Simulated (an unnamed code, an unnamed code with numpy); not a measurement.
# GaN under uniaxial strain along [110], part 3 of 3

How do the gap, the valleys and the masses of GaN change under stress along [110]? The cell was relaxed beforehand at this level; its volume lies 0.6 % under that of the starting entry.

unnamed code; DFT r2SCAN, spin-orbit coupling, plane waves, PAW; PAW set soft_1.

So far, gap on the ground-state mesh (eV): step 2 (tight relaxation) 2.17; step 10 (band edges, strain -1 %) 2.15; step 12 (band edges, strain +1 %) 2.10; step 14 (band edges, strain -1.5 %) 2.14; step 16 (band edges, strain +1.5 %) 2.07.

### 17. Cell, strain -2 %

The cell differs from the one that the last finished run ended in (c 3.228 → 3.117 Å, α 59.5 → 60.7°, β 59.5 → 60.7°, γ 60.1 → 59.9°; other edges change by under 0.2 %).

input.yaml

```yaml
crystal:
  lattice:
    - [-0.0207515624, 2.2246521864, 2.274323868]
    - [2.2246521864, -0.0207515624, 2.274323868]
    - [2.2039006239, 2.2039006239, 0.0]
  atoms:
    - { symbol: Ga, position: [0.0, 0.0, 0.0] }
    - { symbol: "N", position: [0.25, 0.25, 0.25] }
kpoints:
  mp_grid: { grid: [8, 8, 8] }
hamiltonian:
  xc: r2scan
  pseudopotentials: { kind: paw_fr, paw: { folder: soft_1 } }
scf:
  occupations: { method: gaussian, width: 0.02 }
output:
  forces: true
  stress: true
  eigenvalues: true
basis:
  ecutwfc: 600.0
magnetization:
  noncollinear: true
  spin_orbit: true
relax:
  adjacent_minimum: "off"
  f_tol: 0.001
  max_steps: 60
```

Command:

```
> dft run input.yaml --threads 4 --pin off --max-ram 9216MiB --backend cpu --events-out ev --progress --plain --runs-dir out
```

Numbers of over 12 decimals in the logs are rounded to 6 here.

What it wrote:

```text
[...]
Crystal: 2 atoms, lattice volume = 22.510 Å³
Basis set: ecut = 600 eV, 737 PW (Γ), exchange–correlation on 108×108×100 points (64 copies of the dense FFT grid, shifted against one another)
Bands: 26, of which v1, the nominal top of the filled ones, is band 18 counted from 1 (17 counted from 0)
[...]
k-point 94: bands = [... 14 lower, 6.7534, 6.7534, 7.0313, 7.0313, 13.4763, 13.4763, 17.2564, 17.2564, ... 4 higher]
--- Relaxed structure (5 steps of the walk, 5 accepted, 0 SCFs on fresh bases) ---
  F+E_penalty+E_count = -4173.87546224 eV   max|allowed force component| = 1.554e-4 eV/Å
  atoms:
    - { symbol: Ga, position: [-0.00138751, -0.00138751, 0.00138751] }
    - { symbol: N, position: [0.251388, 0.251388, 0.248612] }
[key lines of the parts left out:]
SCF converged after 2 iterations
Magnetization: |M| = 0.0000 μB,  M = (+0.0000, +0.0000, +0.0000) μB
Free energy (F): -4173.875462 eV
Fermi energy:    10.782303 eV
P = ⅓ Tr σ = 2.0752 GPa (20.752 kbar)
```

It took 75 s on 4 threads of Intel Xeon at 2.50GHz (Skylake/Cascade Lake), shared host; peak memory 0.68 GiB.

With a free strain of -0.15 % and +1.13 %, built into this cell, the stress on the free axes is gone.

### 18. Band edges, strain -2 %

input.yaml

```yaml
crystal:
  lattice:
    - [-0.0207515624, 2.2246521864, 2.274323868]
    - [2.2246521864, -0.0207515624, 2.274323868]
    - [2.2039006239, 2.2039006239, 0.0]
  atoms:
    - { symbol: Ga, position: [-0.0013875076, -0.0013875076, 0.0013875076] }
    - { symbol: "N", position: [0.2513875076, 0.2513875076, 0.2486124924] }
kpoints:
  mp_grid: { grid: [8, 8, 8] }
hamiltonian:
  xc: r2scan
  pseudopotentials: { kind: paw_fr, paw: { folder: soft_1 } }
scf:
  occupations: { method: gaussian, width: 0.01 }
  n_extra_bands: 16
output:
  eigenvalues: true
  eigenstates:
    kpoints:
      - [0.0, 0.0, 0.0]
      - [-2.6422e-05, 0.002832515, 0.002806093]
      - [0.002832515, -2.6422e-05, 0.002806093]
      - [0.002895759, 0.002895759, 0.0]
      - [0.001984208, 0.001984208, 0.003968415]
      - [-0.002021574, 0.002021574, 0.0]
      - [0.002028928, 0.004050502, 0.001984208]
      - [-0.002066294, -4.472e-05, 0.001984208]
      [... 98 more points cut here ...]
basis:
  ecutwfc: 600.0
magnetization:
  noncollinear: true
  spin_orbit: true
checkpoint:
  read: start.run
  write: ck
  compress: false
  write_wavefunctions: false
  write_every: 100000
```

What it wrote:

```text
[...]
Crystal: 2 atoms, lattice volume = 22.510 Å³
Basis set: ecut = 600 eV, 737 PW (Γ), exchange–correlation on 108×108×100 points (64 copies of the dense FFT grid, shifted against one another)
Bands: 34, of which v1, the nominal top of the filled ones, is band 18 counted from 1 (17 counted from 0)
Symmetry: 4 space group operations + 4 with time reversal
[...]
k-point 0: bands = [... 14 lower, 9.5859, 9.5859, 9.7179, 9.7179, 11.8468, 11.8468, 20.4377, 20.4377, ... 12 higher]
  k-point 1: bands = [... 14 lower, 9.4147, 9.4160, 9.4211, 9.4295, 12.9798, 12.9817, 20.1001, 20.1357, ... 12 higher]
  k-point 2: bands = [... 14 lower, 9.0083, 9.0129, 9.0554, 9.0632, 14.2255, 14.2277, 19.2340, 19.2540, ... 12 higher]
  k-point 94: bands = [... 14 lower, 6.7534, 6.7534, 7.0314, 7.0314, 13.4763, 13.4763, 17.2564, 17.2564, ... 12 higher]
[key lines of the parts left out:]
SCF converged after 2 iterations
Magnetization: |M| = 0.0000 μB,  M = (+0.0000, +0.0000, +0.0000) μB
Free energy (F): -4173.875462 eV
Fermi energy:    10.782305 eV
```

Wall time 27 s (4 threads); peak memory 0.68 GiB; 1.7 min of CPU time.

Principal masses from central differences at 0.008 and 0.03 1/Å; none where several bands meet, where no mass tensor could be fitted or where the gap at the point is too small for a parabola. Band extrema:

```
      band  point  k1  k2  k3  valleys in the zone  degeneracy  E - E_VBM (eV)  direct gap there (eV)  m1 (m_e)  m2 (m_e)  m3 (m_e)  DOS mass of one valley (m_e)  conductivity mass (m_e)  non-parabolicity (1/eV)
conduction      Γ   0   0   0                    1           2           2.129                  2.129     0.169     0.178     0.179                         0.175                    0.175                        -
   valence      Γ   0   0   0                    1           2               0                  2.129     0.155     0.884       5.6                         0.916                    0.387                        -
```

The gap is 2.129 eV, -39 meV against the first member of the series.

### 19. Cell, strain +2 %

The cell differs from the one that the last finished run ended in (c 3.117 → 3.244 Å, α 60.7 → 59.3°, β 60.7 → 59.3°, γ 59.9 → 60.1°; other edges change by under 0.2 %).

input.yaml, the sections that differ from step 18:

```yaml
crystal:
  lattice:
    - [0.020500495, 2.2733552565, 2.222227321]
    - [2.2733552565, 0.020500495, 2.222227321]
    - [2.2938557515, 2.2938557515, 0.0]
  atoms:
    - { symbol: Ga, position: [0.0, 0.0, 0.0] }
    - { symbol: "N", position: [0.25, 0.25, 0.25] }
scf:
  occupations: { method: gaussian, width: 0.02 }
output:
  forces: true
  stress: true
  eigenvalues: true
relax:
  adjacent_minimum: "off"
  f_tol: 0.001
  max_steps: 60
# kpoints, hamiltonian, basis, magnetization: as in step 18
# checkpoint: removed
```

What it wrote:

```text
[...]
Crystal: 2 atoms, lattice volume = 22.968 Å³
Basis set: ecut = 600 eV, 749 PW (Γ), exchange–correlation on 108×108×108 points (64 copies of the dense FFT grid, shifted against one another)
Bands: 26, of which v1, the nominal top of the filled ones, is band 18 counted from 1 (17 counted from 0)
[...]
k-point 94: bands = [... 14 lower, 6.2983, 6.2983, 6.5521, 6.5521, 12.9631, 12.9631, 16.3192, 16.3192, ... 4 higher]
--- Relaxed structure (5 steps of the walk, 5 accepted, 0 SCFs on fresh bases) ---
  F+E_penalty+E_count = -4173.87610805 eV   max|allowed force component| = 1.174e-4 eV/Å
  atoms:
    - { symbol: Ga, position: [0.00128922, 0.00128922, -0.00128922] }
    - { symbol: N, position: [0.248711, 0.248711, 0.251289] }
[key lines of the parts left out:]
SCF converged after 2 iterations
Magnetization: |M| = 0.0000 μB,  M = (+0.0000, +0.0000, +0.0000) μB
Free energy (F): -4173.876108 eV
Fermi energy:    10.389186 eV
P = ⅓ Tr σ = -1.8789 GPa (-18.789 kbar)
```

Elapsed: 73 s, on 4 threads; peak memory 0.68 GiB.

With a free strain of +0.18 % and -1.19 %, built into this cell, the stress on the free axes is gone.

### 20. Band edges, strain +2 %

input.yaml

```yaml
crystal:
  lattice:
    - [0.020500495, 2.2733552565, 2.222227321]
    - [2.2733552565, 0.020500495, 2.222227321]
    - [2.2938557515, 2.2938557515, 0.0]
  atoms:
    - { symbol: Ga, position: [0.0012892211, 0.0012892211, -0.0012892211] }
    - { symbol: "N", position: [0.2487107789, 0.2487107789, 0.2512892211] }
kpoints:
  mp_grid: { grid: [8, 8, 8] }
hamiltonian:
  xc: r2scan
  pseudopotentials: { kind: paw_fr, paw: { folder: soft_1 } }
scf:
  occupations: { method: gaussian, width: 0.01 }
  n_extra_bands: 16
output:
  eigenvalues: true
  eigenstates:
    kpoints:
      - [0.0, 0.0, 0.0]
      - [2.6102e-05, 0.002894526, 0.002920628]
      - [0.002894526, 2.6102e-05, 0.002920628]
      - [0.002829428, 0.002829428, 0.0]
      - [0.002065196, 0.002065196, 0.004130392]
      - [-0.002028282, 0.002028282, 0.0]
      - [0.002019164, 0.004047446, 0.002065196]
      - [-0.001982251, 4.6031e-05, 0.002065196]
      [... 98 more points cut here ...]
basis:
  ecutwfc: 600.0
magnetization:
  noncollinear: true
  spin_orbit: true
checkpoint:
  read: start.run
  write: ck
  compress: false
  write_wavefunctions: false
  write_every: 100000
```

What it wrote:

```text
[...]
Crystal: 2 atoms, lattice volume = 22.968 Å³
Basis set: ecut = 600 eV, 749 PW (Γ), exchange–correlation on 108×108×108 points (64 copies of the dense FFT grid, shifted against one another)
Bands: 34, of which v1, the nominal top of the filled ones, is band 18 counted from 1 (17 counted from 0)
Symmetry: 4 space group operations + 4 with time reversal
[...]
k-point 0: bands = [... 14 lower, 9.3290, 9.3290, 9.3733, 9.3733, 11.4051, 11.4051, 20.0370, 20.0370, ... 12 higher]
  k-point 1: bands = [... 14 lower, 9.1566, 9.1579, 9.1715, 9.1773, 12.5791, 12.5809, 19.4769, 19.5068, ... 12 higher]
  k-point 2: bands = [... 14 lower, 8.7770, 8.7810, 8.8330, 8.8397, 13.8741, 13.8762, 18.7012, 18.7186, ... 12 higher]
  k-point 94: bands = [... 14 lower, 6.2983, 6.2983, 6.5521, 6.5521, 12.9631, 12.9631, 16.3192, 16.3192, ... 12 higher]
[key lines of the parts left out:]
SCF converged after 2 iterations
Magnetization: |M| = 0.0000 μB,  M = (+0.0000, +0.0000, +0.0000) μB
Free energy (F): -4173.876108 eV
Fermi energy:    10.389187 eV
```

It took 24 s on 4 threads; peak memory 0.68 GiB.

Principal masses from central differences at 0.008 and 0.03 1/Å; none where several bands meet, where no mass tensor could be fitted or where the gap at the point is too small for a parabola; none for the valence maximum, since another band lies close below it and the curvature changes within a few kT or between the two step lengths. Band extrema:

```
      band  point  k1  k2  k3  valleys in the zone  degeneracy  E - E_VBM (eV)  direct gap there (eV)  m1 (m_e)  m2 (m_e)  m3 (m_e)  DOS mass of one valley (m_e)  conductivity mass (m_e)  non-parabolicity (1/eV)
conduction      Γ   0   0   0                    1           2           2.032                  2.032     0.163     0.164     0.173                         0.167                    0.166                        -
   valence      Γ   0   0   0                    1           2               0                  2.032         -         -         -                             -                        -                        -
```

The gap is 2.032 eV, -136 meV against the first member of the series.

### 21. The series

This step: DFT r2SCAN, spin-orbit coupling, plane waves, PAW; PAW set soft_1 (unnamed code with numpy post-processing).

Strain along 110 imposed, the two axes across it free; first free axis [1-10], second 001. Series, by row:

```
imposed strain  strain of the first free axis  strain of the second free axis  pressure (GPa)  volume (Å³/atom)  gap (eV)  VBM  CBM  electron conductivity mass (m_e)  hole conductivity mass (m_e)  next valence level below the top (eV)
         -0.02                       -0.00154                         0.01131            2.08             11.26     2.129    Γ    Γ                             0.175                         0.387                                  0.132
        -0.015                       -0.00119                         0.00858            1.53             11.29     2.142    Γ    Γ                             0.174                         0.384                                 0.0968
         -0.01                       -8.00e-4                         0.00582               1             11.32     2.152    Γ    Γ                             0.173                             -                                 0.0631
        -0.005                       -4.00e-4                         0.00291             0.5             11.35     2.162    Γ    Γ                             0.172                             -                                 0.0306
             0                              0                               0               0             11.37     2.167    Γ    Γ                             0.171                             1                                      -
         0.005                        4.00e-4                        -0.00291           -0.48              11.4     2.135    Γ    Γ                              0.17                             -                                 0.0125
          0.01                        9.20e-4                        -0.00584           -0.98             11.43       2.1    Γ    Γ                             0.169                             -                                 0.0234
         0.015                        0.00131                        -0.00885           -1.43             11.46     2.066    Γ    Γ                             0.168                             -                                 0.0337
          0.02                        0.00177                        -0.01185           -1.88             11.48     2.032    Γ    Γ                             0.166                             -                                 0.0443
```

### 22. Results

* strain -2 %: gap 2.129 eV, electron conductivity mass 0.175 mₑ
* strain -1.5 %: gap 2.142 eV, electron conductivity mass 0.174 mₑ
* strain -1 %: gap 2.152 eV, electron conductivity mass 0.173 mₑ
* strain -0.5 %: gap 2.162 eV, electron conductivity mass 0.172 mₑ
* strain +0 %: gap 2.167 eV, electron conductivity mass 0.171 mₑ
* strain +0.5 %: gap 2.135 eV, electron conductivity mass 0.17 mₑ
* strain +1 %: gap 2.100 eV, electron conductivity mass 0.169 mₑ
* strain +1.5 %: gap 2.066 eV, electron conductivity mass 0.168 mₑ
* strain +2 %: gap 2.032 eV, electron conductivity mass 0.166 mₑ

In words: Under compression the gap changes by -20 meV for each per cent of compression (line through 5 points, worst residual 3 meV). Under tension the gap changes by -68 meV for each per cent of tension (line through 5 points, worst residual 1 meV). At small strain [1-10] responds with 0.08 times the imposed strain, and [001] with -0.58 times. The strain splits the valence top: the next level lies 63 meV below it at -1 % and 23 meV below it at +1 %. The structure type is kept, and no dislocations or phase changes relieve the strain. Valleys keep the names that they have in the unstrained crystal. Masses in the series are curvatures where the edge is a single band and thermal averages where it is degenerate or crowded, so they are not all alike in kind. Semilocal functionals usually give gaps that are too small, and light masses that are too light along with them. The PAW files were made for PBE, whichever functional acts on the valence electrons.

[Launcher and loader lines and one remark on files are left out of these logs.]

[Logs are printed without paths, hosts, clocks, repeated set-up lines and the standing remarks that a program may print on its own settings, such as how far it seeks lower states.]

[Hosts, paths, dates, database ids (printed as entryN), source tags and the programs' standing remarks are cut or masked in the printed files.]
